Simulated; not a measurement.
**Monolayer H-WS2: surface electronic structure**

How far below the vacuum do the levels of monolayer H-WS2 lie, and where along the normal do they sit?

What experiments report for this system:
- Spin–orbit splitting, valence band splitting at K: 0.42 eV (k-resolved PEEM (microARPES), EDC fits; transferred single layer on hBN flake, annealed in UHV). “Imaging microscopic electronic contrasts at the interface of single-layer WS2 with oxide and boron nitride substrates”, 2019, arxiv:1903.10400.
- Band energy, valence band maximum at K above the local valence band maximum at Gamma: 0.2 eV (k-resolved PEEM (microARPES), EDC fits; transferred single layer; same offset found on SiO2, TiO2 and hBN; one value quoted for all three substrates (hBN, SiO2, TiO2); bands strongly broadened on the oxides). “Imaging microscopic electronic contrasts at the interface of single-layer WS2 with oxide and boron nitride substrates”, 2019, arxiv:1903.10400.
- Spin–orbit splitting, valence band splitting at K (approximate): 430 meV (ARPES; single layer exfoliated in UHV onto Au(111); Monolayer flake on Au(111), not freestanding; splitting read approximately from the ARPES spectra; measurement temperature not shown). “In Situ Exfoliation Method of Large‐Area 2D Materials”, 2023, pmc:10401183.

Calculated with an electronic-structure code; DFT, r2SCAN, plane-wave PAW, default files, scalar-relativistic, in the first sound run; inputs show where later runs differ.

**1. The starting structure**

The structure is trigonal, space group P3m1 (No. 156). The conventional cell has a = 3.183 Å, b = 3.183 Å, c = 28.532 Å, α = 90.00°, β = 90.00°, γ = 120.00°. W has 6 S at 2.41 Å nearest. Nearest to W lie 6 S at 2.41 Å. S has 3 W at 2.41 Å nearest. S has 3 W at 2.41 Å nearest. Farther neighbours and most contacts between anions are not listed.

As a file:

```cif
data_structure
_symmetry_space_group_name_H-M 'P 1'
_symmetry_Int_Tables_number 1
_cell_length_a 3.1830
_cell_length_b 3.1830
_cell_length_c 28.5322
_cell_angle_alpha 90.000
_cell_angle_beta 90.000
_cell_angle_gamma 120.000
_cell_volume 250.34
loop_
_atom_site_label
_atom_site_type_symbol
_atom_site_fract_x
_atom_site_fract_y
_atom_site_fract_z
_atom_site_occupancy
W1 W 0.66667 0.33333 0.43436 1
W2 W 0.66667 0.33333 0.88553 1
W3 W 0.00000 0.00000 0.65929 1
S4 S 0.66667 0.33333 0.60463 1
S5 S 0.00000 0.00000 0.37971 1
S6 S 0.00000 0.00000 0.83085 1
S7 S 0.66667 0.33333 0.71395 1
S8 S 0.00000 0.00000 0.48903 1
S9 S 0.00000 0.00000 0.94019 1
```

**2. The crystal that the slab is cut from**

The crystal itself, as given and without relaxation, is the reference for what the surface changes.

Input file input.yaml:

```yaml
crystal:
  lattice:
    - [3.1829541699, 0.0, 0.0]
    - [-1.591477085, 2.7565191702, 0.0]
    - [0.0, 0.0, 28.53221786]
  atoms:
    - { symbol: W, position: [0.6666666667, 0.3333333333, 0.43436168] }
    - { symbol: W, position: [0.6666666667, 0.3333333333, 0.88553378] }
    - { symbol: W, position: [0.0, 0.0, 0.65928643] }
    - { symbol: S, position: [0.6666666667, 0.3333333333, 0.60462521] }
    - { symbol: S, position: [0.0, 0.0, 0.37971025] }
    - { symbol: S, position: [0.0, 0.0, 0.83084828] }
    - { symbol: S, position: [0.6666666667, 0.3333333333, 0.71395221] }
    - { symbol: S, position: [0.0, 0.0, 0.48903042] }
    - { symbol: S, position: [0.0, 0.0, 0.94018573] }
kpoints:
  mp_grid: { grid: [12, 12, 1] }
scf:
  occupations: { method: fermi_dirac, width: 0.02 }
  n_extra_bands: 12
hamiltonian:
  xc: r2scan
  pseudopotentials: { kind: paw }
output:
  forces: true
  stress: true
  efg: { contact_densities: true }
  dos:
    projected: true
    de: 0.05
    e_range: [-30, 12]
    nscf_kmesh: { grid: [18, 18, 2] }
```

Launch:

```
> dft run input.yaml --threads 2 --pin off --max-ram 4096MiB --backend cpu --events-out ev --progress --plain --runs-dir out
```

Numbers of over 12 decimals in the logs are rounded to 6 here.

The log of the run:

```text
scf.n_extra_bands = 12 over 39 filled bands (N_el = 78.0): the run solves 51 bands
W: output.efg is read without spin–orbit coupling, which moves field gradients at and beside such atoms by some per cent and up to a factor of two; PAW files take it under magnetization.noncollinear and magnetization.spin_orbit
Engine: dft, aarch64-unknown-linux-gnu
Pseudopotentials: kind: paw
Pseudopotential: W, paw, valence charge 14, recommended cutoff 500 eV (meta_gga), W.paw
Pseudopotential: S, paw, valence charge 6, recommended cutoff 500 eV (meta_gga), S.paw
Functional definition: r2SCAN
  parameter k0 = 0.174
  parameter k1 = 0.065
  parameter a1 = 4.9479
  exchange = r2scan_x(k0 = k0, k1 = k1, a1 = a1)
  correlation = r2scan_c
Crystal: 9 atoms, lattice volume = 250.338 Å³
Basis set: ecut = 500 eV, 6327 PW (Γ), exchange–correlation on 96×96×864 points (64 copies of the dense FFT grid, shifted against one another)
Bands: 51, of which v1, the nominal top of the filled ones, is band 39 counted from 1 (38 counted from 0)
Symmetry: 6 space group operations
Space group: P3m1 (ITA 156), of the structure as read, at distance tolerance 6.3e-5 Å
k-points: 19 of 144 (time reversal used)
Non-local potential: W, projectors of the file, l = 0: 3, l = 1: 2, l = 2: 2, l = 3: 1
Non-local potential: S, projectors of the file, l = 0: 2, l = 1: 2, l = 2: 2
PAW form: soft (Blöchl's): semilocal exchange-correlation on the pseudo side does not see the compensation charge
PAW frozen core: W, regenerated for the run's functional (the file was generated under x = pbe(κ = 0.804, μ = 0.219515), c = pbe(β = 0.066725))
PAW frozen core: S, regenerated for the run's functional (the file was generated under x = pbe(κ = 0.804, μ = 0.219515), c = pbe(β = 0.066725))
PAW one-centre angular grid: W, 590 points (default); XC on 160 Gauss nodes
PAW one-centre angular grid: S, 302 points (default); XC on 160 Gauss nodes
Initial density: superposition of atomic densities (neutral atoms: chi_scale 0, normalization atom), corrected by the library's trained network
Initial wavefunctions: pseudopotential atomic-orbital guess
Functional: x = r2scan, c = r2scan; τ floored in thin density (d = 2e-4 eV/Å³)
SCF iter   1: F=—  HF=-36634.705884 eV  |F-HF|=—  |Δ(HF+E_count)|=         —  Δρ=6.53e-3  dr2=1.07e-1  dr2_τ=2.50e-1  ethr=1.77e-3  ⟨swp⟩=8.6  Hψ=4796  notcnv=0
preconditioner: auto → Resta (q_TF=auto, 2.246 Å⁻¹)  ε∞=4.5  [insulator: Δε(μ)=1.339 eV  Ē_g=9.196 eV  σ=0.020 eV  W_gap=1.00  n_scr=20 (ndim 8)  ℏωp=17.2 eV  f_vac=0.334  D(μ)=0.00/eV (n_scr^D=0)  ε∞_Penn≈4.5  vacuum switching on, ρ_ref=6.1e-3 e/Å³]
SCF iter   2: F=—  HF=-36634.907062 eV  |F-HF|=—  |Δ(HF+E_count)|=   2.01e-1  Δρ=3.82e-3  dr2=3.25e-2  dr2_τ=4.83e-3  ethr=1.38e-4  ⟨swp⟩=3.1  Hψ=1947  notcnv=0  defer=69
SCF iter   3: F=—  HF=-36634.910526 eV  |F-HF|=—  |Δ(HF+E_count)|=   3.46e-3  Δρ=2.41e-3  dr2=5.66e-3  dr2_τ=6.82e-4  ethr=4.17e-5  ⟨swp⟩=2.4  Hψ=1338  notcnv=0  defer=69
SCF iter   4: F=—  HF=-36634.917765 eV  |F-HF|=—  |Δ(HF+E_count)|=   7.24e-3  Δρ=1.40e-4  dr2=6.06e-5  dr2_τ=1.32e-5  ethr=7.26e-6  ⟨swp⟩=2.6  Hψ=1925  notcnv=0  defer=69
SCF iter   5: F=—  HF=-36634.918099 eV  |F-HF|=—  |Δ(HF+E_count)|=   3.34e-4  Δρ=6.01e-5  dr2=1.91e-5  dr2_τ=1.22e-6  ethr=7.77e-8  ⟨swp⟩=2.8  Hψ=1787  notcnv=0  defer=69
SCF iter   6: F=—  HF=-36634.918127 eV  |F-HF|=—  |Δ(HF+E_count)|=   2.84e-5  Δρ=3.66e-5  dr2=1.83e-5  dr2_τ=5.42e-7  ethr=2.45e-8  ⟨swp⟩=2.7  Hψ=1423  notcnv=0  defer=69
SCF iter   7: F=—  HF=-36634.918130 eV  |F-HF|=—  |Δ(HF+E_count)|=   2.94e-6  Δρ=1.36e-5  dr2=1.83e-6  dr2_τ=2.20e-8  ethr=2.35e-8  ⟨swp⟩=2.0  Hψ=1172  notcnv=0  defer=69
SCF iter   8: F=—  HF=-36634.918132 eV  |F-HF|=—  |Δ(HF+E_count)|=   1.47e-6  Δρ=4.16e-6  dr2=2.22e-7  dr2_τ=7.39e-9  ethr=2.35e-9  ⟨swp⟩=2.2  Hψ=1436  notcnv=0  defer=69
SCF iter   9: F=-36634.918132 eV  HF=-36634.918132 eV  |F-HF|=5.89e-8  |Δ(HF+E_count)|=   1.29e-7  Δρ=3.57e-6  dr2=9.16e-8  dr2_τ=7.04e-9  ethr=1.28e-10  ⟨swp⟩=12.7  Hψ=4881  notcnv=0
SCF 1 converged in 9 iterations: F = -36634.918132 eV  dr2 = 9.16e-8
  greatest PAW one-centre occupation: 0.999 electrons in one spin orbital (limit 2), on the W atom at site 1 (counted from 0), in its partial waves of l = 0
NSCF: frozen V_eff on 74 k-points
SCF converged after 9 iterations
Free energy (F): -36634.918132 eV
Harris-Foulkes:  -36634.918132 eV  (|F-HF|=5.89e-8)
Internal energy: -36634.918132 eV  (E = F + TS)
E sigma→0 (E₀):  -36634.918132 eV
Fermi energy:    5.991764 eV
--- Per-component energies (eV) ---
  E_band       = -1095.409898
  E_kinetic    = 1998.703788
  E_local      = -41536.087027  (includes V_loc(G=0)·N_el)
  E_nonlocal   = 173.173166
  E_hartree    = 19990.945637
  E_xc         = -1299.428623
  E_vxc        = -1349.446746  (∫ρ·V_xc dr)
  E_paw        = -29436.528026  (= ΣΔE_a)
  E_vpaw       = -430.700834  (= ΣTr[D̂ρ^β])
  E_aug_tail   = -0.000143  (compensation charges beyond the density's cutoff)
  E_vtau       = 67.060240  (kinetic-family band-sum trace: ∫τ·v_τ [+ j·A + Jᵃ·Aᵃ] dr)
  E_ewald      = 13476.725544
  E_core_change = -2.422447  (= ΣΔE_core)
  E_smearing   = -0.000000  (= −TS)
  E_closure    = 0.000000  (closes the sum)
  Σ components = -36634.918132   (vs F -36634.918132, Δ=0.00e0)
--- Forces (eV/Å), atoms counted from 1 ---
  atom   1  W      0.00000000    -0.00000000    -0.00799408
  atom   2  W      0.00000000    -0.00000000    -0.00160486
  atom   3  W     -0.00000000     0.00000000     0.00407474
  atom   4  S     -0.00000000    -0.00000000     0.03012772
  atom   5  S      0.00000000     0.00000000     0.01789096
  atom   6  S      0.00000000     0.00000000     0.03578134
  atom   7  S     -0.00000000    -0.00000000    -0.02552148
  atom   8  S      0.00000000     0.00000000    -0.03353200
  atom   9  S      0.00000000     0.00000000    -0.01923680
  max |Σ_I F_I| component: 1.45e-5 eV/Å
--- Stress (GPa, compression-positive) ---
       -0.117796       0.000000      -0.000000
        0.000000      -0.117796       0.000000
       -0.000000       0.000000      -0.002771
  P = ⅓ Tr σ = -0.0795 GPa (-0.795 kbar)
--- PAW observables at the nuclei: V_zz in 10²¹ V/m², potentials from the cell's mean, atoms counted from 1 ---
  atom   1  W  V_zz =   -17.943577   η = 0.0000   by run symmetry: allowed
            electrostatic potential = -14798.902528 V   contact ρ = 8817941.503366 e/Å³
  atom   2  W  V_zz =   -17.929153   η = 0.0000   by run symmetry: allowed
            electrostatic potential = -14798.902792 V   contact ρ = 8817941.461001 e/Å³
  atom   3  W  V_zz =   -17.892811   η = 0.0000   by run symmetry: allowed
            electrostatic potential = -14798.899404 V   contact ρ = 8817941.567017 e/Å³
  atom   4  S  V_zz =    -4.881788   η = 0.0000   by run symmetry: allowed
            electrostatic potential = -1631.140862 V   contact ρ = 19740.708219 e/Å³
  atom   5  S  V_zz =    -5.060706   η = 0.0000   by run symmetry: allowed
            electrostatic potential = -1631.147831 V   contact ρ = 19740.553359 e/Å³
  atom   6  S  V_zz =    -4.875233   η = 0.0000   by run symmetry: allowed
            electrostatic potential = -1631.143313 V   contact ρ = 19740.697655 e/Å³
  atom   7  S  V_zz =    -4.889786   η = 0.0000   by run symmetry: allowed
            electrostatic potential = -1631.140717 V   contact ρ = 19740.701073 e/Å³
  atom   8  S  V_zz =    -4.874693   η = 0.0000   by run symmetry: allowed
            electrostatic potential = -1631.143547 V   contact ρ = 19740.701740 e/Å³
  atom   9  S  V_zz =    -5.058464   η = 0.0000   by run symmetry: allowed
            electrostatic potential = -1631.148758 V   contact ρ = 19740.552440 e/Å³
--- Band table (eV; the first three rows and the last of 19) ---
  k-point 0: bands = [... 35 lower, 3.2322, 4.5836, 4.9797, 5.2950, 7.8930, 7.8930, 7.8985, 7.8985, ... 8 higher]
  k-point 1: bands = [... 35 lower, 3.5833, 4.5558, 4.8866, 5.1315, 7.7715, 7.7963, 7.8184, 7.8207, ... 8 higher]
  k-point 2: bands = [... 35 lower, 3.6132, 4.3729, 4.5304, 4.6288, 7.2591, 7.4298, 7.6446, 7.6654, ... 8 higher]
  k-point 18: bands = [... 35 lower, 2.3572, 4.7565, 4.8020, 4.8440, 6.7233, 6.7249, 6.7262, 8.0851, ... 8 higher]
```

The job ended after 2.1 min (2 threads of Arm Neoverse V1, shared host; peak memory 1.2 GiB).

In the SCF lines HF is the Harris–Foulkes energy and dr2 the Hartree energy of the density residual, in eV; the loop may stop once dr2 is under the threshold and the program's other checks hold. Hψ counts applications of the Hamiltonian.

Numbers from this step:

```
free energy                                    : -36634.9181 eV
Fermi energy                                   : 5.992 eV
symmetry operations                            : 6
pressure                                       : -0.07945 GPa
gap on the k-mesh                              : 1.428 eV
zero of energy                                 : valence-band maximum
share of occupied states in no projected shell : 0.0128 of the occupied states in the window
```

The spectra weight each projected shell by its atomic cross section (Dirac–Hartree–Slater) and angular factor, for linear light with the analyser at 30° from the polarisation. Broadening, on top of any smearing of the DOS itself: a Gaussian of 0.2 eV and a Lorentzian of 0.2 eV plus 0.08 times the binding energy (full widths), Fermi edge at 20 K. Curves are cut 10 eV under the photon energy, above any shell that the free atom's threshold puts out of reach, or at the lower edge of the window: 17.5 eV at 150 eV, 17.5 eV at 1486.7 eV and 17.5 eV at 8047.8 eV. Dipole terms alone, which is rough above 3 keV; no background, satellites or final-state effects.

How the area divides among the shells (%):

| shell | 150 eV | 1486.7 eV | 8047.8 eV |
| --- | --- | --- | --- |
| W 6s | 0.4 | 1.3 | 5.2 |
| W 5d | 5.9 | 52.6 | 53.0 |
| S 3s | 28.2 | 30.9 | 38.1 |
| S 3p | 65.4 | 14.9 | 2.9 |

**3. Relaxation**

System of this step: WS2. The cell holds 3 atoms: 2 S and 1 W. Cell: a = 3.183 Å, b = 3.183 Å, c = 18.119 Å, α = 90.0°, β = 90.0°, γ = 120.0°. It derives from WS2. How the cell was made: sheets cut from a layered crystal; 1 sheet. Regions: L1, 1 atom (1 S); L2, 1 atom (1 W); L3, 1 atom (1 S). Vacuum lies along c.

The cut or typed positions aren't at rest, and spectra shift with geometry, so the relaxation comes first. A dispersion term is on.

Input file input.yaml:

```yaml
crystal:
  lattice:
    - [3.18295417, 0.0, 0.0]
    - [-1.591477085, 2.75651917, 0.0]
    - [0.0, 0.0, 18.1191469069]
  atoms:
    - { symbol: S, position: [0.333333333, 0.666666667, 0.586073227] }
    - { symbol: W, position: [0.0, 0.0, 0.499986371] }
    - { symbol: S, position: [0.333333333, 0.666666667, 0.413926773] }
kpoints:
  mp_grid: { grid: [12, 12, 1] }
scf:
  occupations: { method: fermi_dirac, width: 0.02 }
  n_extra_bands: 8
hamiltonian:
  xc: r2scan
  pseudopotentials: { kind: paw }
  dispersion: d3bj
output:
  forces: true
  write_potential: true
  volumetric_format: []
relax:
  f_tol: 0.03
  max_steps: 45
```

The log of the run:

```text
Warning: the atoms were moved onto the symmetric positions of the space group found under crystal.symmetry.tolerance 1.0e-5 (fractional; no operation is sought that the atoms, as they stand in a round, miss by more than twice it, and no atom is moved by as much as it), and the run uses the moved positions. Before a round's move an operation carried an atom to 3.29e-4 Å from where it should land, the largest such dist [...]
Warning: the engine holds no damping parameters fitted to this dispersion correction and functional, so the run takes those fitted to r2scan beside the three-body term, which d3bj leaves out (hamiltonian.dispersion, under Limitations)
[...]
Crystal: 3 atoms, lattice volume = 158.975 Å³
Basis set: ecut = 500 eV, 4057 PW (Γ), exchange–correlation on 96×96×540 points (64 copies of the dense FFT grid, shifted against one another)
Bands: 21, of which v1, the nominal top of the filled ones, is band 13 counted from 1 (12 counted from 0)
Symmetry: 12 space group operations
[...]
k-points: 19 of 144 (time reversal used)
[...]
SCF iter   1: F=—  HF=-12211.914531 eV  |F-HF|=—  |Δ(HF+E_count)|=         —  Δρ=4.80e-3  dr2=3.50e-2  dr2_τ=8.48e-2  ethr=1.77e-3  ⟨swp⟩=9.4  Hψ=2832  notcnv=0  defer=1
[...]
SCF iter   6: F=-12211.986144 eV  HF=-12211.986142 eV  |F-HF|=2.31e-6  |Δ(HF+E_count)|=   1.72e-5  Δρ=2.46e-5  dr2=4.21e-7  dr2_τ=4.54e-8  ethr=8.65e-8  ⟨swp⟩=14.1  Hψ=3210  notcnv=0
SCF 1 converged in 6 iterations: F = -12211.986144 eV  dr2 = 4.21e-7
[...]
relax step   1: F+E_penalty+E_count = -12211.98614409 eV  Δ(F+E_penalty+E_count) = +0.000e0 eV  max|allowed force component| = 4.904e-2 eV/Å  Δτ_max = 0.0000 Å  (6 SCF iters, dr2 threshold 2.25e-5 eV, accepted)
[...]
iter 1 solved again at ethr=3.39e-7 eV; its pass at ethr=3.10e-3 eV (dr2=8.81e-5 eV) is discarded
[...]
SCF iter   5: F=-12211.986215 eV  HF=-12211.986215 eV  |F-HF|=1.78e-8  |Δ(HF+E_count)|=   2.39e-7  Δρ=8.66e-6  dr2=6.08e-8  dr2_τ=3.13e-9  ethr=3.85e-10  ⟨swp⟩=10.1  Hψ=2927  notcnv=0
SCF 2 converged in 5 iterations: F = -12211.986215 eV  dr2 = 6.08e-8
relax step   2: F+E_penalty+E_count = -12211.98621537 eV  Δ(F+E_penalty+E_count) = -7.127e-5 eV  max|allowed force component| = 3.087e-2 eV/Å  Δτ_max = 0.0038 Å  (5 SCF iters, accepted)
SCF iter   1: F=—  HF=-12211.986203 eV  |F-HF|=—  |Δ(HF+E_count)|=         —  Δρ=7.54e-5  dr2=1.23e-5  dr2_τ=1.72e-5  ethr=4.87e-7  ⟨swp⟩=2.6  Hψ=1030  notcnv=0  defer=67
[...]
SCF iter   5: F=-12211.986260 eV  HF=-12211.986260 eV  |F-HF|=1.71e-9  |Δ(HF+E_count)|=   2.18e-9  Δρ=3.03e-6  dr2=1.04e-8  dr2_τ=4.43e-10  ethr=3.85e-10  ⟨swp⟩=11.8  Hψ=2622  notcnv=0
SCF 3 converged in 5 iterations: F = -12211.986260 eV  dr2 = 1.04e-8
relax step   3: F+E_penalty+E_count = -12211.98626016 eV  Δ(F+E_penalty+E_count) = -4.479e-5 eV  max|allowed force component| = 1.936e-4 eV/Å  Δτ_max = 0.0015 Å  (5 SCF iters, accepted)
NSCF: frozen V_eff on 19 k-points
the band table was solved once a step of the walk had ended and its energy, with any forces and stress, was formed, with the checks that follow a solve (3578 applications of the Hamiltonian). They found nothing against the state; the energy, forces and stress were not computed again (output.eigenvalues in the input reference)
[...]
SCF iter   2: F=-12211.986260 eV  HF=-12211.986260 eV  |F-HF|=1.14e-8  |Δ(HF+E_count)|=   3.63e-9  Δρ=1.93e-6  dr2=1.37e-8  dr2_τ=9.52e-10  ethr=4.01e-11  ⟨swp⟩=10.7  Hψ=2352  notcnv=0
SCF 4 converged in 2 iterations: F = -12211.986260 eV  dr2 = 1.37e-8
[...]
WARN: The output density's exchange-correlation potential varies sharply where the density is thin. Do not read a vacuum level from v_tot or v_xc, or from such a field of the output density. On a cell that repeats whose density bears no net charge and no dipole along the vacuum's axis use v_es (v_loc + v_h of the components); under efield.dipole_correction with no amplitude use v_es + v_field, which holds any externa [...]
SCF converged after 2 iterations
Free energy (F): -12211.986260 eV
[...]
Internal energy: -12211.986260 eV  (E = F + TS)
E sigma→0 (E₀):  -12211.986260 eV
Fermi energy:    0.672297 eV
[...]
--- Forces (eV/Å), atoms counted from 1 ---
  atom   1  S     -0.00000000     0.00000000    -0.00019991
  atom   2  W      0.00000000    -0.00000000    -0.00000000
  atom   3  S     -0.00000000     0.00000000     0.00019991
  max |Σ_I F_I| component: 9.25e-18 eV/Å
--- Band table (eV; the first three rows and the last of 19) ---
  k-point 0: bands = [... 9 lower, -2.4807, -2.0690, -2.0690, -0.2593, 2.7984, 2.7984, 2.9630, 2.9630, ... 4 higher]
  k-point 1: bands = [... 9 lower, -2.9392, -2.2530, -1.8142, -0.3285, 2.6991, 2.7201, 2.8553, 3.0203, ... 4 higher]
  k-point 2: bands = [... 9 lower, -2.9254, -2.6844, -1.7709, -0.6212, 2.3095, 2.6211, 2.7707, 3.5339, ... 4 higher]
  k-point 18: bands = [... 9 lower, -4.3700, -3.6820, -2.7705, -0.3014, 1.6106, 3.3428, 4.0257, 5.6188, ... 4 higher]
--- Relaxed structure (3 steps of the walk, 3 accepted, 0 SCFs on fresh bases) ---
  F+E_penalty+E_count = -12211.98626016 eV   max|allowed force component| = 1.936e-4 eV/Å
  atoms:
    - { symbol: S, position: [0.333333, 0.666667, 0.585939] }
    - { symbol: W, position: [-2.2222224060897133e-10, 2.2222219948960005e-10, 0.499995] }
    - { symbol: S, position: [0.333333, 0.666667, 0.414052] }
```

Run time: 28 s. Hardware: 2 threads; peak memory 0.7 GiB.

Hardly anything moved in the relaxation; the energy changed by under 0.2 meV an atom.

This step gave:

```
free energy                                                         : -12211.9863 eV
Fermi energy                                                        : 0.6723 eV
symmetry operations                                                 : 12
gap on the k-mesh                                                   : 1.870 eV
ionisation potential, upper face                                    : 5.906 eV
upper vacuum level less the lowest empty level (Kohn–Sham affinity) : 4.036 eV
ionisation potential, lower face                                    : 5.906 eV
```

(Continued in part 2 of 4.)

[Logs are printed without paths, hosts, clocks, repeated set-up lines and the standing remarks that a program may print on its own settings, such as how far it seeks lower states.]

[Hosts, paths, dates, database ids (printed as entryN), source tags and the programs' standing remarks are cut or masked in the printed files.]

[Maps of the electrostatic potential energy from the program leave out the sawtooth potential of an applied field or a dipole correction, so their vacuum need not be flat; work functions include it.]
